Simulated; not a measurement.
# Magnetic state of NaCoO2 from several starts

Does NaCoO2 prefer parallel or opposed moments?

Method: PBE; plane-wave spin-polarised DFT, collinear, default PAW files, self-consistent single point.

### Step 1. Set-up

It takes space group Pmmn (No. 59, orthorhombic). The conventional cell has a = 2.825 Å, b = 4.728 Å, c = 6.334 Å, α = 90.00°, β = 90.00°, γ = 90.00°. Nearest to Na lie 6 O at 2.33 to 2.38 Å. Nearest to Co lie 6 O at 1.91 to 2.38 Å. Nearest to O lie 4 Co at 1.91 to 2.38 Å and 2 Na at 2.33 Å. Nearest to O lie 2 Co at 1.91 Å and 4 Na at 2.38 Å. Farther neighbours and most contacts between anions are not listed.

### Step 2. Order 1, typed as ferro ++

The density is converged from the given moments; the state reached depends on that start.

All moments start parallel, the simplest order.

Input file input.yaml:

```yaml
crystal:
  lattice:
    - [2.8250553077, 0.0, 0.0]
    - [0.0, 4.7281530144, 0.0]
    - [0.0, 0.0, 6.3343530213]
  atoms:
    - { symbol: Na, position: [0.5, 0.0, 0.62668125] }
    - { symbol: Na, position: [0.0, 0.5, 0.37331875] }
    - { symbol: Co, position: [0.5, 0.0, 0.12207125], spin: 3.0 }
    - { symbol: Co, position: [0.0, 0.5, 0.87792875], spin: 3.0 }
    - { symbol: O, position: [0.5, 0.5, 0.08012025] }
    - { symbol: O, position: [0.0, 0.0, 0.91987975] }
    - { symbol: O, position: [0.5, 0.5, 0.67486175] }
    - { symbol: O, position: [0.0, 0.0, 0.32513825] }
magnetization:
  spin_polarized: true
kpoints:
  mp_grid: { grid: [8, 6, 4] }
hamiltonian:
  xc: pbe
scf:
  occupations: { method: fermi_dirac, width: 0.02 }
  lower_state_search: "off"
checkpoint:
  write: ground.run
  compress: false
  write_wavefunctions: false
  write_every: 100000
```

Launch:

```
$ dft run input.yaml --threads 4 --pin off --max-ram 8192MiB --backend cpu --events-out ev --progress --plain --runs-dir out
```

Numbers of over 12 decimals in the logs are rounded to 6 here.

The log of the run:

```text
Engine: dft, aarch64-unknown-linux-gnu
Pseudopotentials: kind: paw
Pseudopotential: Na, paw, valence charge 9, recommended cutoff 420 eV (normal), Na.paw
Pseudopotential: Co, paw, valence charge 17, recommended cutoff 420 eV (normal), Co.paw
Pseudopotential: O, paw, valence charge 6, recommended cutoff 420 eV (normal), O.paw
Functional definition: PBE
  parameter kappa = 0.804
  parameter beta = 0.066725
  exchange = pbe_x(kappa = kappa, mu = beta*pi^2/3)
  correlation = pbe_c(beta = beta)
Crystal: 8 atoms, lattice volume = 84.610 Å³
Basis set: ecut = 420 eV, 1643 PW (Γ)
Bands: 50, of which v1, the nominal top of the filled ones, is band 38 counted from 1 (37 counted from 0)
Symmetry: 8 space group operations
Space group: Pmmn (ITA 59), of the structure as read, at distance tolerance 4.4e-5 Å
Magnetic group: BNS 59.405 (UNI 503), of the structure as read, at distance tolerance 4.4e-5 Å
k-points: 60 of 192
Non-local potential: Na, projectors of the file, l = 0: 3, l = 1: 2, l = 2: 1
Non-local potential: Co, projectors of the file, l = 0: 3, l = 1: 2, l = 2: 3, l = 3: 1
Non-local potential: O, projectors of the file, l = 0: 2, l = 1: 2, l = 2: 1
PAW form: soft (Blöchl's): semilocal exchange-correlation on the pseudo side does not see the compensation charge
PAW one-centre angular grid: Na, 110 points (default); XC on 64 Gauss nodes
PAW one-centre angular grid: Co, 590 points (default); XC on 64 Gauss nodes
PAW one-centre angular grid: O, 110 points (default); XC on 64 Gauss nodes
Initial density: superposition of atomic densities (chi_scale 0.1, normalization cell, long waves kept (reshape's long-wave potential 0.27 eV rms))
Starting moments: Σ|m| = 6 μB on 2 of 8 sites
Initial wavefunctions: pseudopotential atomic-orbital guess
Functional: x = pbe(κ = 0.804, μ = 0.219515), c = pbe(β = 0.066725)
SCF iter   1: F=—  HF=-15500.515744 eV  |F-HF|=—  |Δ(HF+E_count)|=         —  Δρ=3.06e-1 (↑1.03e-1 ↓3.06e-1)  dr2=8.37e1  dr2_m=1.77e1  M=0.964 μB ∫|m|=1.965 μB  β_m=0.30  ethr=3.10e-3  ⟨swp⟩=5.8  Hψ=20569  notcnv=0
preconditioner: auto → Kerker (q_TF=auto, 2.680 Å⁻¹)  [metal: Δε(μ)=0.023 eV  Ē_g=16.799 eV  σ=0.020 eV  W_gap=0.26  n_scr=26 (ndim 8)  ℏωp=30.2 eV  f_vac=0.000  D(μ)=5.72/eV (n_scr^D=64)]
spin=Collinear: Kerker preconditioning applied to the charge; magnetization (m = ρ↑ − ρ↓) channel mixes plain (no charge-response kernel on spin).
SCF iter   2: F=—  HF=-15496.941233 eV  |F-HF|=—  |Δ(HF+E_count)|=    3.57e0  Δρ=1.21e-1 (↑8.41e-2 ↓1.21e-1)  dr2=2.41e1  dr2_m=8.74e-1  M=6.898 μB ∫|m|=6.898 μB  β_m=0.30  ethr=3.10e-3  ⟨swp⟩=3.0  Hψ=13608  notcnv=0  defer=753
SCF iter   3: F=—  HF=-15494.162691 eV  |F-HF|=—  |Δ(HF+E_count)|=    2.78e0  Δρ=6.80e-2 (↑6.80e-2 ↓2.78e-2)  dr2=4.14e0  dr2_m=8.29e-1  M=5.305 μB ∫|m|=5.330 μB  β_m=0.30  ethr=3.10e-3  ⟨swp⟩=2.8  Hψ=12763  notcnv=0  defer=526
Mixer restart at iter 3: flushing history
spin-set hold released at iteration 3 (the charge has settled, or the pull on large starting moments outlasts its swing): the magnetisation degrees of freedom join the quasi-Newton model from the next iteration; the mixer history was flushed
SCF iter   4: F=—  HF=-15493.996175 eV  |F-HF|=—  |Δ(HF+E_count)|=   1.67e-1  Δρ=6.24e-2 (↑5.61e-2 ↓6.24e-2)  dr2=1.27e0  dr2_m=2.37e0  M=4.321 μB ∫|m|=4.453 μB  β_m=0.57  ethr=3.10e-3  ⟨swp⟩=2.1  Hψ=8725  notcnv=0  defer=537
SCF iter   5: F=—  HF=-15494.133808 eV  |F-HF|=—  |Δ(HF+E_count)|=   1.38e-1  Δρ=4.50e-2 (↑4.50e-2 ↓3.48e-2)  dr2=7.78e-1  dr2_m=1.10e0  M=4.113 μB ∫|m|=4.274 μB  β_m=0.48  ethr=1.67e-3  ⟨swp⟩=2.4  Hψ=8017  notcnv=0  defer=536
SCF iter   6: F=—  HF=-15494.330410 eV  |F-HF|=—  |Δ(HF+E_count)|=   1.97e-1  Δρ=2.47e-2 (↑1.03e-2 ↓2.47e-2)  dr2=3.70e-1  dr2_m=1.57e-1  M=3.946 μB ∫|m|=4.072 μB  β_m=0.70  ethr=1.02e-3  ⟨swp⟩=2.2  Hψ=7999  notcnv=0  defer=552
SCF iter   7: F=—  HF=-15494.303021 eV  |F-HF|=—  |Δ(HF+E_count)|=   2.74e-2  Δρ=9.50e-3 (↑9.50e-3 ↓7.99e-3)  dr2=3.48e-1  dr2_m=7.75e-3  M=3.835 μB ∫|m|=3.932 μB  β_m=0.62  ethr=4.86e-4  ⟨swp⟩=2.4  Hψ=9093  notcnv=0  defer=566
SCF iter   8: F=—  HF=-15494.266858 eV  |F-HF|=—  |Δ(HF+E_count)|=   3.62e-2  Δρ=3.32e-3 (↑2.55e-3 ↓3.32e-3)  dr2=5.34e-2  dr2_m=3.03e-3  M=3.885 μB ∫|m|=3.976 μB  β_m=0.81  ethr=4.58e-4  ⟨swp⟩=2.0  Hψ=7198  notcnv=0  defer=624
SCF iter   9: F=—  HF=-15494.256944 eV  |F-HF|=—  |Δ(HF+E_count)|=   9.91e-3  Δρ=3.21e-3 (↑3.21e-3 ↓1.71e-3)  dr2=1.58e-2  dr2_m=2.60e-3  M=3.818 μB ∫|m|=3.905 μB  β_m=0.79  ethr=7.02e-5  ⟨swp⟩=2.6  Hψ=8174  notcnv=0  defer=624
[...]
SCF iter  12: F=—  HF=-15494.255477 eV  |F-HF|=—  |Δ(HF+E_count)|=   8.79e-5  Δρ=7.41e-4 (↑3.54e-4 ↓7.41e-4)  dr2=5.28e-4  dr2_m=1.14e-4  M=3.876 μB ∫|m|=3.962 μB  β_m=0.96  ethr=2.42e-6  ⟨swp⟩=1.6  Hψ=5683  notcnv=0  defer=612
SCF iter  13: F=—  HF=-15494.255528 eV  |F-HF|=—  |Δ(HF+E_count)|=   5.14e-5  Δρ=7.54e-4 (↑3.26e-4 ↓7.54e-4)  dr2=6.13e-4  dr2_m=5.70e-5  M=3.875 μB ∫|m|=3.961 μB  β_m=0.80  ethr=6.95e-7  ⟨swp⟩=2.0  Hψ=8833  notcnv=0  defer=612
SCF iter  14: F=—  HF=-15494.255474 eV  |F-HF|=—  |Δ(HF+E_count)|=   5.46e-5  Δρ=2.77e-4 (↑1.42e-4 ↓2.77e-4)  dr2=9.37e-5  dr2_m=6.43e-6  M=3.877 μB ∫|m|=3.963 μB  β_m=0.90  ethr=6.95e-7  ⟨swp⟩=1.0  Hψ=5388  notcnv=0  defer=612
SCF iter  15: F=—  HF=-15494.255477 eV  |F-HF|=—  |Δ(HF+E_count)|=   3.71e-6  Δρ=1.57e-4 (↑7.77e-5 ↓1.57e-4)  dr2=2.98e-5  dr2_m=1.94e-6  M=3.879 μB ∫|m|=3.965 μB  β_m=0.91  ethr=1.23e-7  ⟨swp⟩=1.0  Hψ=5557  notcnv=0  defer=612
SCF iter  16: F=—  HF=-15494.255479 eV  |F-HF|=—  |Δ(HF+E_count)|=   1.82e-6  Δρ=8.70e-5 (↑5.42e-5 ↓8.70e-5)  dr2=8.18e-6  dr2_m=8.12e-7  M=3.881 μB ∫|m|=3.967 μB  β_m=0.83  ethr=3.91e-8  ⟨swp⟩=2.8  Hψ=9839  notcnv=0  defer=612
SCF iter  17: F=—  HF=-15494.255480 eV  |F-HF|=—  |Δ(HF+E_count)|=   5.32e-7  Δρ=5.25e-5 (↑2.72e-5 ↓5.25e-5)  dr2=3.14e-6  dr2_m=4.17e-7  M=3.881 μB ∫|m|=3.967 μB  β_m=0.86  ethr=1.08e-8  ⟨swp⟩=2.1  Hψ=7713  notcnv=0  defer=612
SCF iter  18: F=—  HF=-15494.255483 eV  |F-HF|=—  |Δ(HF+E_count)|=   3.44e-6  Δρ=4.07e-5 (↑1.73e-5 ↓4.07e-5)  dr2=1.29e-6  dr2_m=2.42e-7  M=3.882 μB ∫|m|=3.968 μB  β_m=0.73  ethr=4.13e-9  ⟨swp⟩=2.2  Hψ=9879  notcnv=0  defer=612
SCF iter  19: F=—  HF=-15494.255484 eV  |F-HF|=—  |Δ(HF+E_count)|=   9.64e-7  Δρ=4.53e-5 (↑1.48e-5 ↓4.53e-5)  dr2=1.90e-6  dr2_m=2.53e-7  M=3.882 μB ∫|m|=3.968 μB  β_m=0.78  ethr=1.70e-9  ⟨swp⟩=2.0  Hψ=9809  notcnv=0  defer=612
SCF iter  20: F=—  HF=-15494.255484 eV  |F-HF|=—  |Δ(HF+E_count)|=   1.51e-7  Δρ=1.68e-5 (↑4.74e-6 ↓1.68e-5)  dr2=2.42e-7  dr2_m=5.10e-8  M=3.883 μB ∫|m|=3.969 μB  β_m=0.77  ethr=1.70e-9  ⟨swp⟩=2.1  Hψ=6728  notcnv=0  defer=612
SCF iter  21: F=-15494.255484 eV  HF=-15494.255484 eV  |F-HF|=8.28e-9  |Δ(HF+E_count)|=   7.33e-8  Δρ=5.54e-6 (↑2.60e-6 ↓5.54e-6)  dr2=2.82e-8  dr2_m=2.78e-9  M=3.883 μB ∫|m|=3.969 μB  ethr=1.32e-10  ⟨swp⟩=3.0  Hψ=13352  notcnv=0
SCF 1 converged in 21 iterations: F = -15494.255484 eV  dr2 = 2.82e-8
  greatest PAW one-centre occupation: 1.002 electrons in one spin orbital (limit 2), on the Co atom at site 3 (counted from 0), in its partial waves of l = 1
SCF converged after 21 iterations
Magnetization: 3.8828 μB (39.9414 up, 36.0586 down)
Absolute magnetization: 3.9730 μB (∫|ρ↑−ρ↓|, with the PAW one-centre terms)
Spin contamination: 0.0295 ħ² per cell (⟨S²⟩ above its minimum at these occupations)
Per-site moments (μB) at R_I (Å): [(0.00087101, 0.962506), (0.00087101, 0.962506), (1.488411, 0.786520), (1.488411, 0.786520), (0.175780, 0.786520), (0.175780, 0.786520), (0.100103, 0.788058), (0.100103, 0.788058)]
Free energy (F): -15494.255484 eV
Harris-Foulkes:  -15494.255484 eV  (|F-HF|=8.28e-9)
Internal energy: -15494.248595 eV  (E = F + TS)
E sigma→0 (E₀):  -15494.252040 eV
Entropy (-TS):   -0.006890 eV (-0.861 meV/atom)
Fermi energy:    9.010736 eV
--- Per-component energies (eV) ---
  E_band       = -1134.387986
  E_kinetic    = 1833.411659
  E_local      = -11302.827905  (includes V_loc(G=0)·N_el)
  E_nonlocal   = 1334.045332
  E_hartree    = 4534.522630
  E_xc         = -687.651246
  E_vxc        = -882.483068  (∫ρ·V_xc dr)
  E_paw        = -4182.136870  (= ΣΔE_a)
  E_vpaw       = -1185.601237  (= ΣTr[D̂ρ^β])
  E_aug_tail   = 0.009812  (compensation charges beyond the density's cutoff)
  E_ewald      = -7023.622006
  E_smearing   = -0.006890  (= −TS)
  E_closure    = 0.000000  (closes the sum)
  Σ components = -15494.255484   (vs F -15494.255484, Δ=0.00e0)
```

The job ended after 13 s (4 threads of Arm Neoverse V1, shared host; peak memory 0.68 GiB; 50 s of CPU time).

Reading the cycles: dr2 is the Hartree energy of the density residual (eV), the measure of convergence; HF is the Harris–Foulkes estimate of the energy, which meets the free energy F at convergence.

Site moment by atom:

| atom | site moment (μB) |
| --- | --- |
| Na1 | 0.00 |
| Na2 | 0.00 |
| Co3 | 1.49 |
| Co4 | 1.49 |
| O5 | 0.18 |
| O6 | 0.18 |
| O7 | 0.10 |
| O8 | 0.10 |

The run ends ferromagnetic, with moments up to 1.49 μB.

### Step 3. Order 2, typed as antiferro q=(1/2,0,1/2) +−+−

Wavevectors q are in fractions of the reciprocal vectors of the first cell as typed.

Now an order with opposed moments, at the same cutoff and smearing.

This order needs a doubled cell of 16 atoms.

Input file input.yaml:

```yaml
crystal:
  lattice:
    - [5.6501106154, 0.0, 0.0]
    - [0.0, 4.7281530144, 0.0]
    - [2.8250553077, 0.0, 6.3343530213]
  atoms:
    - { symbol: Na, position: [0.936659375, 0.0, 0.62668125] }
    - { symbol: Na, position: [0.436659375, 0.0, 0.62668125] }
    - { symbol: Na, position: [0.813340625, 0.5, 0.37331875] }
    - { symbol: Na, position: [0.313340625, 0.5, 0.37331875] }
    - { symbol: Co, position: [0.188964375, 0.0, 0.12207125], spin: 3.0 }
    - { symbol: Co, position: [0.688964375, 0.0, 0.12207125], spin: -3.0 }
    - { symbol: Co, position: [0.561035625, 0.5, 0.87792875], spin: 3.0 }
    - { symbol: Co, position: [0.061035625, 0.5, 0.87792875], spin: -3.0 }
    - { symbol: O, position: [0.209939875, 0.5, 0.08012025] }
    - { symbol: O, position: [0.709939875, 0.5, 0.08012025] }
    - { symbol: O, position: [0.540060125, 0.0, 0.91987975] }
    - { symbol: O, position: [0.040060125, 0.0, 0.91987975] }
    - { symbol: O, position: [0.912569125, 0.5, 0.67486175] }
    - { symbol: O, position: [0.412569125, 0.5, 0.67486175] }
    - { symbol: O, position: [0.837430875, 0.0, 0.32513825] }
    - { symbol: O, position: [0.337430875, 0.0, 0.32513825] }
magnetization:
  spin_polarized: true
kpoints:
  mp_grid: { grid: [5, 5, 4] }
hamiltonian:
  xc: pbe
scf:
  occupations: { method: fermi_dirac, width: 0.02 }
  lower_state_search: "off"
checkpoint:
  write: ground.run
  compress: false
  write_wavefunctions: false
  write_every: 100000
```

The log of the run:

```text
[...]
Crystal: 16 atoms, lattice volume = 169.220 Å³
Basis set: ecut = 420 eV, 3307 PW (Γ)
Bands: 99, of which v1, the nominal top of the filled ones, is band 76 counted from 1 (75 counted from 0)
Symmetry: 4 space group operations
[...]
k-points: 33 of 100
[...]
Starting moments: Σ|m| = 12 μB on 4 of 16 sites
Starting magnetic order: antiferromagnet; a translation exchanges its spin sublattices: spin-degenerate at every k-point
[...]
SCF iter   1: F=—  HF=-31001.227344 eV  |F-HF|=—  |Δ(HF+E_count)|=         —  Δρ=2.23e-1 (↑2.23e-1 ↓2.23e-1)  dr2=1.63e2  dr2_m=3.28e1  M=0.000 μB ∫|m|=3.928 μB  β_m=0.30  ethr=3.10e-3  ⟨swp⟩=5.8  Hψ=11109  notcnv=0  defer=41
[...]
SCF iter  21: F=-30988.465477 eV  HF=-30988.465477 eV  |F-HF|=6.85e-8  |Δ(HF+E_count)|=   1.59e-8  Δρ=4.68e-6 (↑4.68e-6 ↓4.68e-6)  dr2=9.50e-8  dr2_m=8.19e-9  M=0.000 μB ∫|m|=5.473 μB  ethr=6.58e-11  ⟨swp⟩=2.0  Hψ=5914  notcnv=0
SCF 1 converged in 21 iterations: F = -30988.465477 eV  dr2 = 9.50e-8
[...]
SCF converged after 21 iterations
Magnetization: 0.0000 μB (76.0000 up, 76.0000 down)
Absolute magnetization: 5.4843 μB (∫|ρ↑−ρ↓|, with the PAW one-centre terms)
[...]
Per-site moments (μB) at R_I (Å): [(-0.000388856, 0.962506), (0.000388856, 0.962506), (-0.000388856, 0.962506), (0.000388856, 0.962506), (1.078579, 0.786520), (-1.078579, 0.786520), (1.078579, 0.786520), (-1.078579, 0.786520), (-0.016914, 0.786520), (0.016914, 0.786520), (-0.016914, 0.786520), (0.016914, 0.786520), (-0.081719, 0.788058), (0.081719, 0.788058), (-0.081719, 0.788058), (0.081719, 0.788058)]
Free energy (F): -30988.465477 eV
[...]
Internal energy: -30988.442598 eV  (E = F + TS)
E sigma→0 (E₀):  -30988.454038 eV
Entropy (-TS):   -0.022879 eV (-1.430 meV/atom)
Fermi energy:    8.935901 eV
[...]
```

Wall time 18 s (4 threads); peak memory 1.1 GiB.

Site moment by atom:

| atom | site moment (μB) |
| --- | --- |
| Na1 | 0.00 |
| Na2 | 0.00 |
| Na3 | 0.00 |
| Na4 | 0.00 |
| Co5 | 1.08 |
| Co6 | -1.08 |
| Co7 | 1.08 |
| Co8 | -1.08 |
| O9 | -0.02 |
| O10 | 0.02 |
| O11 | -0.02 |
| O12 | 0.02 |
| O13 | -0.08 |
| O14 | 0.08 |
| O15 | -0.08 |
| O16 | 0.08 |

The run ends antiferromagnetic, with moments up to 1.08 μB, 2.84 meV an atom above the first run in free energy.

### Step 4. Start 3: antiferro +−

A self-consistent run from these starting moments shows which magnetic state they lead to.

input.yaml, the sections that differ from step 3:

```yaml
crystal:
  lattice:
    - [2.8250553077, 0.0, 0.0]
    - [0.0, 4.7281530144, 0.0]
    - [0.0, 0.0, 6.3343530213]
  atoms:
    - { symbol: Na, position: [0.5, 0.0, 0.62668125] }
    - { symbol: Na, position: [0.0, 0.5, 0.37331875] }
    - { symbol: Co, position: [0.5, 0.0, 0.12207125], spin: 3.0 }
    - { symbol: Co, position: [0.0, 0.5, 0.87792875], spin: -3.0 }
    - { symbol: O, position: [0.5, 0.5, 0.08012025] }
    - { symbol: O, position: [0.0, 0.0, 0.91987975] }
    - { symbol: O, position: [0.5, 0.5, 0.67486175] }
    - { symbol: O, position: [0.0, 0.0, 0.32513825] }
kpoints:
  mp_grid: { grid: [8, 6, 4] }
# magnetization, hamiltonian, scf, checkpoint: as in step 3
```

The log of the run:

```text
[...]
Crystal: 8 atoms, lattice volume = 84.610 Å³
Basis set: ecut = 420 eV, 1643 PW (Γ)
Bands: 50, of which v1, the nominal top of the filled ones, is band 38 counted from 1 (37 counted from 0)
Symmetry: 4 space group operations
[...]
k-points: 60 of 192 (time reversal used)
[...]
Starting moments: Σ|m| = 6 μB on 2 of 8 sites
[...]
Per-site moments (μB) at R_I (Å): [(-0.000976083, 0.962506), (0.000976077, 0.962506), (1.294566, 0.786520), (-1.294566, 0.786520), (0.012659, 0.786520), (-0.012656, 0.786520), (-0.080042, 0.788058), (0.080045, 0.788058)]
Free energy (F): -15494.410557 eV
[...]
Internal energy: -15494.403451 eV  (E = F + TS)
E sigma→0 (E₀):  -15494.407004 eV
Entropy (-TS):   -0.007106 eV (-0.888 meV/atom)
Fermi energy:    9.020915 eV
[...]
[key lines of the parts left out:]
SCF converged after 30 iterations
Magnetization: 0.0000 μB (38.0000 up, 38.0000 down)
```

Wall time 31 s (4 threads); peak memory 0.66 GiB.

Site moment by atom:

| atom | site moment (μB) |
| --- | --- |
| Na1 | 0.00 |
| Na2 | 0.00 |
| Co3 | 1.29 |
| Co4 | -1.29 |
| O5 | 0.01 |
| O6 | -0.01 |
| O7 | -0.08 |
| O8 | 0.08 |

The run ends antiferromagnetic, with moments up to 1.29 μB, 19.4 meV an atom below the first run in free energy.

[end of part 1 of 2]

[Logs and program files are shortened in this print: banners, set-up blocks, solver, clock and traceback lines can be left out without a mark of their own.]

[Logs are printed without paths, hosts, clocks, repeated set-up lines and the standing remarks that a program may print on its own settings, such as how far it seeks lower states.]

[Hosts, paths, dates, database ids (printed as entryN), source tags and the programs' standing remarks are cut or masked in the printed files.]

[Where a cell is said to come from a database of computed structures, the database is the Materials Project.]
